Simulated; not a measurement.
# Formation energy and levels of the hydrogen interstitial H_i (antibonding, by C) in SiC (P6_3mc)

Charge states of H_i (antibonding, by C) in SiC (P6_3mc), set against the band edges. Model: a cell of 108 host atoms with 1 H put in.

Method: place-levels on r2SCAN runs: charge-transition levels and formation energies with image-charge correction and potential alignment at the atomic sites; PAW set soft_1.

Experimental background.

“Charge spill-out and work function of few-layer graphene on SiC(0001)” (2018, arxiv:1806.04908) quotes from earlier work for SiC, 6H (bulk crystal, literature): band gap (indirect gap, experimental literature value) 3.03 eV [Literature value cited in passing in the theory part; temperature and measurement method …].

Most raw output is cut from this account.

### 1. Set-up

The cell holds 109 atoms: 54 Si, 54 C and 1 H. Cell: a = 9.236 Å, b = 9.236 Å, c = 15.108 Å, α = 90.0°, β = 90.0°, γ = 120.0°. It derives from SiC (space group P6_3mc). Nearest the centre at fractional (0.491, 0.509, 0.566): H109 at 0.00 Å, C59 at 1.10 Å, Si51 at 1.84 Å, Si101 at 1.84 Å, Si53 at 1.84 Å, C57 at 2.27 Å, C23 at 2.27 Å, C71 at 2.27 Å.

The host's dielectric constants go in as inputs: (7.09, 7.09, 7.35) for the electrons alone, (10.43, 10.43, 10.95) with the ions, computed on the host (DFPT, PBEsol, on the r2SCAN cell), and a cell off the functional's own equilibrium shifts the ionic part.

The cell's shortest repeat is 9.2 Å.

### 2. What was run first

A transition level is the Fermi level at which two charge states cost the same, so each charge needs its own total energy, at its own relaxed structure.

Each atom starts 0.05 Å or so off its site in a random direction: a symmetric start keeps its symmetry, and would miss off-centre moves and Jahn–Teller distortions. Forces are taken at one point at (¼, ¼, ¼). The cell holds 1 electron more than the neutral one, with a uniform background that keeps it neutral on the whole.

The sampling was tested on the host first: at the k-points planned (1x1x1 shifted 0.25 0.25 0.25) its energy lies -0.041 eV an atom from the dense-mesh value, a large miss, so this sampling is coarse for the host.

One of the inputs; charge, spin and start change from state to state.

qm1.relax/input.yaml

```yaml
crystal:
  lattice:
    - [9.23599493, 0.0, 0.0]
    - [-4.61799746, 7.99860624, 0.0]
    - [0.0, 0.0, 15.1078644]
  atoms:
    - { symbol: Si, position: [0.11111111, 0.22222222, 0.8329854] }
    - { symbol: Si, position: [0.22222222, 0.11111111, 0.3329854] }
    - { symbol: Si, position: [0.22222222, 0.11111111, 0.66650102] }
[... 7 atom lines left out ...]
    - { symbol: C, position: [0.22222222, 0.11111111, 0.54152848] }
[... 3 atom lines left out ...]
    - { symbol: Si, position: [0.22222222, 0.44444444, 0.66650102] }
[... 7 atom lines left out ...]
    - { symbol: C, position: [0.22222222, 0.44444444, 0.54152848] }
[... 21 atom lines left out ...]
    - { symbol: C, position: [0.44444444, 0.22222222, 0.70799668] }
[... 5 atom lines left out ...]
    - { symbol: Si, position: [0.55555556, 0.44444444, 0.66650102] }
[... 1 atom line left out ...]
    - { symbol: Si, position: [0.33333333, 0.33333333, 0.49972248] }
[... 2 atom lines left out ...]
    - { symbol: C, position: [0.33333333, 0.33333333, 0.37436694] }
    - { symbol: C, position: [0.44444444, 0.55555556, 0.70799668] }
[... 1 atom line left out ...]
    - { symbol: C, position: [0.55555556, 0.44444444, 0.54152848] }
[... 3 atom lines left out ...]
    - { symbol: Si, position: [0.55555556, 0.77777778, 0.66650102] }
[... 1 atom line left out ...]
    - { symbol: Si, position: [0.33333333, 0.66666667, 0.49972248] }
[... 5 atom lines left out ...]
    - { symbol: C, position: [0.55555556, 0.77777778, 0.54152848] }
[... 17 atom lines left out ...]
    - { symbol: Si, position: [0.66666667, 0.33333333, 0.49972248] }
[... 3 atom lines left out ...]
    - { symbol: C, position: [0.77777778, 0.55555556, 0.70799668] }
[... 5 atom lines left out ...]
    - { symbol: Si, position: [0.88888889, 0.77777778, 0.66650102] }
[... 1 atom line left out ...]
    - { symbol: Si, position: [0.66666667, 0.66666667, 0.49972248] }
[... 2 atom lines left out ...]
    - { symbol: C, position: [0.66666667, 0.66666667, 0.37436694] }
[... 2 atom lines left out ...]
    - { symbol: C, position: [0.88888889, 0.77777778, 0.54152848] }
[... 1 atom line left out ...]
    - { symbol: H, position: [0.490717, 0.509283, 0.565909] }
  host:
    repeats: [3, 3, 1]
    atoms:
      - { symbol: Si, position: [0.33333333, 0.66666667, 0.8329854] }
      - { symbol: Si, position: [0.66666667, 0.33333333, 0.3329854] }
      # ... 10 more atoms of the perfect host
total_charge: -1
basis:
  ecutwfc: 500
  xc_grid: 2
hamiltonian:
  xc: r2scan
  pseudopotentials: { kind: paw, paw: { folder: soft_1 } }
kpoints:
  mp_grid: { grid: [1, 1, 1], shift: [0.25, 0.25, 0.25] }
scf:
  occupations: { method: fixed }
  max_iter: 60
output:
  forces: true
  charged_corrections:
    epsilon: [7.09, 7.09, 7.35]
    static_epsilon: [10.43, 10.43, 10.95]
    defect_position: [0.490717, 0.509283, 0.565909]
relax:
  f_tol: 0.02
  max_steps: 80
  random_displacement: { amplitude: 0.05, seed: 3824 }
checkpoint:
  write: "../qm1.relax.run"
  compress: false
  write_wavefunctions: true
  write_every: 100000
```

On the command line:

```sh
$ dft run input.yaml --threads 4 --pin off --max-ram 15073MiB --backend cpu --events-out ev --progress --plain --runs-dir out
```

The relaxed structure is kept and the sampling changed to a 2×2×2 shifted mesh.

The run of this state that the levels use, under r2SCAN:

qm1.point/input.yaml

```yaml
crystal:
  checkpoint: "../qm1.relax.run"
  host: checkpoint
total_charge: -1
basis:
  ecutwfc: 500
  xc_grid: 2
hamiltonian:
  xc: r2scan
  pseudopotentials: { kind: paw, paw: { folder: soft_1 } }
kpoints:
  mp_grid: { grid: [2, 2, 2], shift: [0.5, 0.5, 0.5] }
scf:
  occupations: { method: fermi_dirac, width: 0.01 }
  max_iter: 60
output:
  forces: true
  eigenvalues: true
  charged_corrections:
    epsilon: [7.09, 7.09, 7.35]
    static_epsilon: [10.43, 10.43, 10.95]
    defect_position: [0.490717, 0.509283, 0.565909]
  eigenstates: { localisation: true }
  populations: true
  band_densities: [{ bands: [v1, v1] }, { bands: [c1, c1] }]
  write_density: true
  write_potential: true
  volumetric_format: npy
checkpoint:
  read: "../qm1.relax.run"
  write: "../qm1.point.run"
  compress: false
  write_wavefunctions: false
  write_every: 100000
```

Relaxations under r2SCAN at one point at (¼, ¼, ¼); times on 4 threads of Arm Neoverse V2, shared host:

```csv
charge,moment (μB),occupations,outcome,steps,largest displacement against the far atoms (Å),time
−1,0,fixed,converged,16,1.12,6.4 min
0,1,fixed,converged,6,0.13,7.1 min
+1,0,fixed,converged,6,0.12,2.9 min
−1,2,fixed,converged,20,1.07,19 min
```

Single points under r2SCAN at a 2×2×2 shifted mesh; times on 4 threads of Arm Neoverse V2, shared host:

```csv
charge,moment (μB),occupations,outcome,time
−1,0,fermi-dirac,converged,3.4 min
0,1,fermi-dirac,converged,7.7 min
+1,0,fermi-dirac,converged,3.1 min
−1,2,fermi-dirac,converged,7.9 min
```

Distances (Å) from H109 to the nearest atoms after relaxation with r2SCAN:

```csv
charge,moment (μB),1.,2.,3.,4.,5.,6.
−1,0,C 1.08,Si 1.82,Si 2.31,Si 2.37,Si 2.41,C 2.44
−1,2,C 1.08,Si 1.72,Si 2.33,Si 2.36,Si 2.39,C 2.48
0,1,C 1.10,Si 1.94,Si 1.98,Si 2.01,C 2.22,C 2.25
+1,0,C 1.11,Si 1.95,Si 1.98,Si 1.98,C 2.22,C 2.24
```

### 3. Placing the levels, r2SCAN

A charged cell interacts with its images and the background, and its potential has another zero than the host's. place-levels removes the first by a point-charge model, screened by the static dielectric constant since the ions have relaxed around the charge, and the second by comparing potentials at atoms far from the defect.

The host is a run of the defect-free crystal in the same cutoffs, grids and k-points, so that basis and sampling errors cancel in part in the differences. The host is run in a cell of 12 atoms on a matching mesh. Its band edges are searched through the zone by a band path, so the gap is smaller than, or equal to, that on the mesh. Chemical potentials are energies per atom of H (H2 molecule), run with the same functional and cutoff.

levels.point.yaml

```yaml
host:
  run: host.point.run
states: [qm1.point.run, q0_M1.point.run, qp1.point.run, qm1_M2.point.run]
geometry_from:
  qm1.point.run: qm1.relax.run
  q0_M1.point.run: q0_M1.relax.run
  qp1.point.run: qp1.relax.run
  qm1_M2.point.run: qm1_M2.relax.run
  host.point.run: host.relax.run
chemical_potentials:
  H:
    energy: -15.945394
    dataset: "<sha256 of the dataset>"
epsilon: [7.09, 7.09, 7.35]
static_epsilon: [10.43, 10.43, 10.95]
vertical:
  - { from: qm1.point.run, to: qm1.point_neutral.run }
  - { from: qp1.point.run, to: qp1.point_neutral.run }
  - { from: qm1_M2.point.run, to: qm1_M2.point_neutral.run }
```

On the command line:

```sh
$ dft place-levels levels.point.yaml -- --threads 4 --pin off --max-ram 15073MiB
```

Wall time 0.53 s (4 threads of Arm Neoverse V2, shared host).

Levels between the charges placed, in eV above the valence top:

```csv
,gap (eV),(+1/0),(0/−1)
r2SCAN,2.37,2.42,2.11
```

Corrections by state:

```csv
charge,moment (μB),image terms and alignment (eV),band filling (eV),ε used,"over the lowest of its charge, as the program ranks them, band filling apart (eV)"
+1,0.0,0.188,-,"principal values (10.43, 10.43, 10.95)",0.000
0,1.0,0.000,-0.041,-,0.000
−1,0.0,0.105,-,"principal values (10.43, 10.43, 10.95)",0.000
−1,2.0,0.032,-,"principal values (10.43, 10.43, 10.95)",0.210
```

The charged structures listed were also run neutral, and place-levels reads from each pair, by the potential or the spins, how wide the charge is by which they differ; that can be the carrier of either run.

```csv
charge,rms radius (Å),spread where it is widest against the cell (Å),wide from (Å),reading
+1,6.3,3.54,1.39,wide
−1,2.8,1.73,1.39,wide
```

The neutral runs of these pairs need not share the spin of the lowest neutral state, and very wide values only mean spread over the cell.

From the program's caveats on the states, each cut to its opening words:

- charge +1, −1, −1 (2 μB): how wide its charge is, is not read beside other atoms or cores, and a band state would take no correction
- charge 0 (1 μB): a band-filling correction moves a carrier to the host's band edge, which changes its energy by -0.041 eV
- charge 0 (1 μB): its sublattices stand up to 0.0194 Å off the host's, which by the two runs' forces adds about +0.02 eV to its energy against the host's, and moves the band [...]
- charge 0 (1 μB): its moments are held at its close (magnetization.spin_locking), by a field of 0.047 eV a Bohr magneton, and its energy and levels are of the state that this [...]
- charge 0 (1 μB), −1 (2 μB): flagged: stability check not made
- charge −1 (2 μB): its alignment with the host at atomic sites is doubtful: the mean over the far sites moves by -0.1707 eV from their farther parts to their nearer, more than [...]
- charge −1 (2 μB): its sublattices stand up to 0.0225 Å off the host's, which by the two runs' forces adds about +0.02 eV to its energy against the host's, and moves the band [...]
- charge −1 (2 μB): its moments are held at its close (magnetization.spin_locking), by a field of 0.183 eV a Bohr magneton, and its energy and levels are of the state that this [...]

The host's formation energy from the elements is -0.356 eV per atom; it sets how far the chemical potentials can move.

Limit set by the element alone; other compounds of these elements are not counted. Chemical potentials from the elements' reference states: C 0.00 eV, Si -0.71 eV, H 0.00 eV. Formation energy by charge state (C-rich; gap 2.37 eV):

```csv
charge,at valence top (eV),at conduction bottom (eV),correction included (eV)
+1,1.15,3.52,0.19
0,3.57,3.57,-0.04
−1,5.68,3.31,0.10
```

```
Fermi level (eV)  lowest formation energy (eV)
            0.00                          1.15
            0.22                          1.37
            0.43                          1.58
            0.65                          1.80
            0.86                          2.01
            1.08                          2.23
            1.29                          2.45
            1.51                          2.66
            1.72                          2.88
            1.94                          3.09
            2.15                          3.31
            2.37                          3.31
```

Limit set by the element alone; other compounds of these elements are not counted. Chemical potentials from the elements' reference states: Si 0.00 eV, C -0.71 eV, H 0.00 eV. Formation energies (Si-rich), with the Fermi level at the valence top and at the conduction bottom (gap 2.37 eV):

```csv
charge,at valence top (eV),at conduction bottom (eV),correction included (eV)
+1,1.15,3.52,0.19
0,3.57,3.57,-0.04
−1,5.68,3.31,0.10
```

```tsv
Fermi level (eV)	lowest formation energy (eV)
0.00	1.15
0.22	1.37
0.43	1.58
0.65	1.80
0.86	2.01
1.08	2.23
1.29	2.45
1.51	2.66
1.72	2.88
1.94	3.09
2.15	3.31
2.37	3.31
```

### 4. The same at the relaxations' own k-points

The relaxations' own energies give the levels at their sampling, for comparison.

levels.relax_mesh.yaml

```yaml
host:
  run: host.relax.run
states: [qm1.relax.run, q0_M1.relax.run, qp1.relax.run, qm1_M2.relax.run]
chemical_potentials:
  H:
    energy: -15.945394
    dataset: "<sha256 of the dataset>"
```

On the command line:

```sh
$ dft place-levels levels.relax_mesh.yaml -- --threads 4 --pin off --max-ram 15073MiB
```

Elapsed: 0.16 s, on 4 threads.

Levels between neighbouring charges, in eV above the valence top:

```csv
,gap (eV),(+1/0),(0/−1)
"one point at (¼, ¼, ¼)",2.38,2.43,2.29
a 2×2×2 shifted mesh,2.37,2.42,2.11
```

Going from one point at (¼, ¼, ¼) to a 2×2×2 shifted mesh moves formation energies against the elements by up to 0.16 eV; band-filling terms, which differ between samplings, are in these energies.

### 5. Another choice

The levels are placed again with one choice changed, to see how much they rest on it.

levels.try0.yaml is levels.point.yaml with these lines changed:

```diff
-epsilon: [7.09, 7.09, 7.35]
-static_epsilon: [10.43, 10.43, 10.95]
+epsilon: 1.0001
+static_epsilon: 1.0001
```

On the command line:

```sh
$ dft place-levels levels.try0.yaml -- --threads 4 --pin off --max-ram 15073MiB
```

Wall time 0.51 s (4 threads of Arm Neoverse V2, shared host).

The change: no screening of the image charge.

Levels in eV above the valence top; the changed ones are not the defect's:

```csv
,gap (eV),(+1/0),(0/−1)
changed,2.37,1.70,2.37
as set up,2.37,2.42,2.11
```

The largest shift is 0.71 eV, band-filling terms included.

### 6. What came out

| Item | Value |
| --- | --- |
| gap of the host | 2.37 eV (r2SCAN) |
| level (plus 1/0) | 2.42 eV above the valence top, past the conduction bottom, not a change between lowest states (2.46 eV above the valence top without the band-filling term) |
| level (0/minus 1) | 2.11 eV above the valence top, not a change between lowest states (2.07 eV above the valence top without the band-filling term) |
| level (plus 1/minus 1) | 2.26 eV above the valence top |
| lowest of the charges placed, just above the valence top (0.02 eV) | +1 |
| lowest of the charges placed, just below the conduction bottom (0.02 eV) | −1 |
| lowest formation energy at mid-gap of the charges run, C-rich | 2.34 eV |
| lowest formation energy at mid-gap of the charges run, Si-rich | 2.34 eV |
| standing of these levels | doubtful, see below |

In words: Of the charges placed (−1, 0 and +1), the lowest changes at 2.26 eV (+1/−1) above the valence top, in a gap of 2.37 eV. A neutral run at a charged structure lies 0.45 eV below the neutral state placed. Unless it holds a band carrier, charge 0 isn't at its lowest here, and with that energy the steps would read (+1/0) 1.97 eV and (0/−1) 2.55 eV, which can change which charges are lowest. (+1/−1) passes over charge 0, which lies 0.16 eV above the two there; a lower structure or spin state of it, if missed, would change that. Charges above +1 and below −1 were not placed, so these runs say nothing of levels that involve them. States placed: +1 at 0 μB; 0 at 1 μB; −1 at 0 μB and 2 μB. Other spin states or structures, where not listed, weren't placed. The program finds carriers beyond a band edge of the host and adds a band-filling term at charge 0 (-0.04 eV); steps to such a charge show no bound level, and a defect level inside a band would be read the same way. At charge −1 the atom put in ends up to 1.1 Å from its starting place, so the name tells the start alone and the levels can join different sites. H is taken at its element; compounds, which aren't counted here, bound the chemical potentials and would shift these formation energies. Going from one point at (¼, ¼, ¼) to a 2×2×2 shifted mesh moves formation energies against the elements by up to 0.16 eV; band-filling terms, which differ between samplings, are in these energies. The program doubts the alignment of potentials for at least one state, a sign that the cell is small. Limits: r2SCAN makes the gap too small and tends to spread out bound carriers; force components of up to 0.21 eV/Å remain in a run at the final settings.

Computed beside measured:

```
                             quantity  measured           r2SCAN
band gap (least gap of the host) (eV)      3.03  2.37 (-0.66 eV)
```

Measured values from arxiv:1806.04908 (2018).

**Verdict.** The band gap is off by -0.66 eV: a clear miss. Local and semilocal functionals usually give gaps below the measured ones. Zero-point and thermal motion shift the measured gap.

[Logs are printed without paths, hosts, clocks, repeated set-up lines and the standing remarks that a program may print on its own settings, such as how far it seeks lower states.]

[Hosts, paths, dates, database ids (printed as entryN), source tags and the programs' standing remarks are cut or masked in the printed files.]

[Where a table of states has a column of steps, it counts the stored structures, which are thinned; the runs took as many ionic steps or more.]

[A defect's name tells the site on which it was built; relaxed atoms can leave that site.]

[For some hosts the program warned that the k-mesh of the response run may be too coarse for force constants and the static dielectric constant; such warnings are not shown here.]
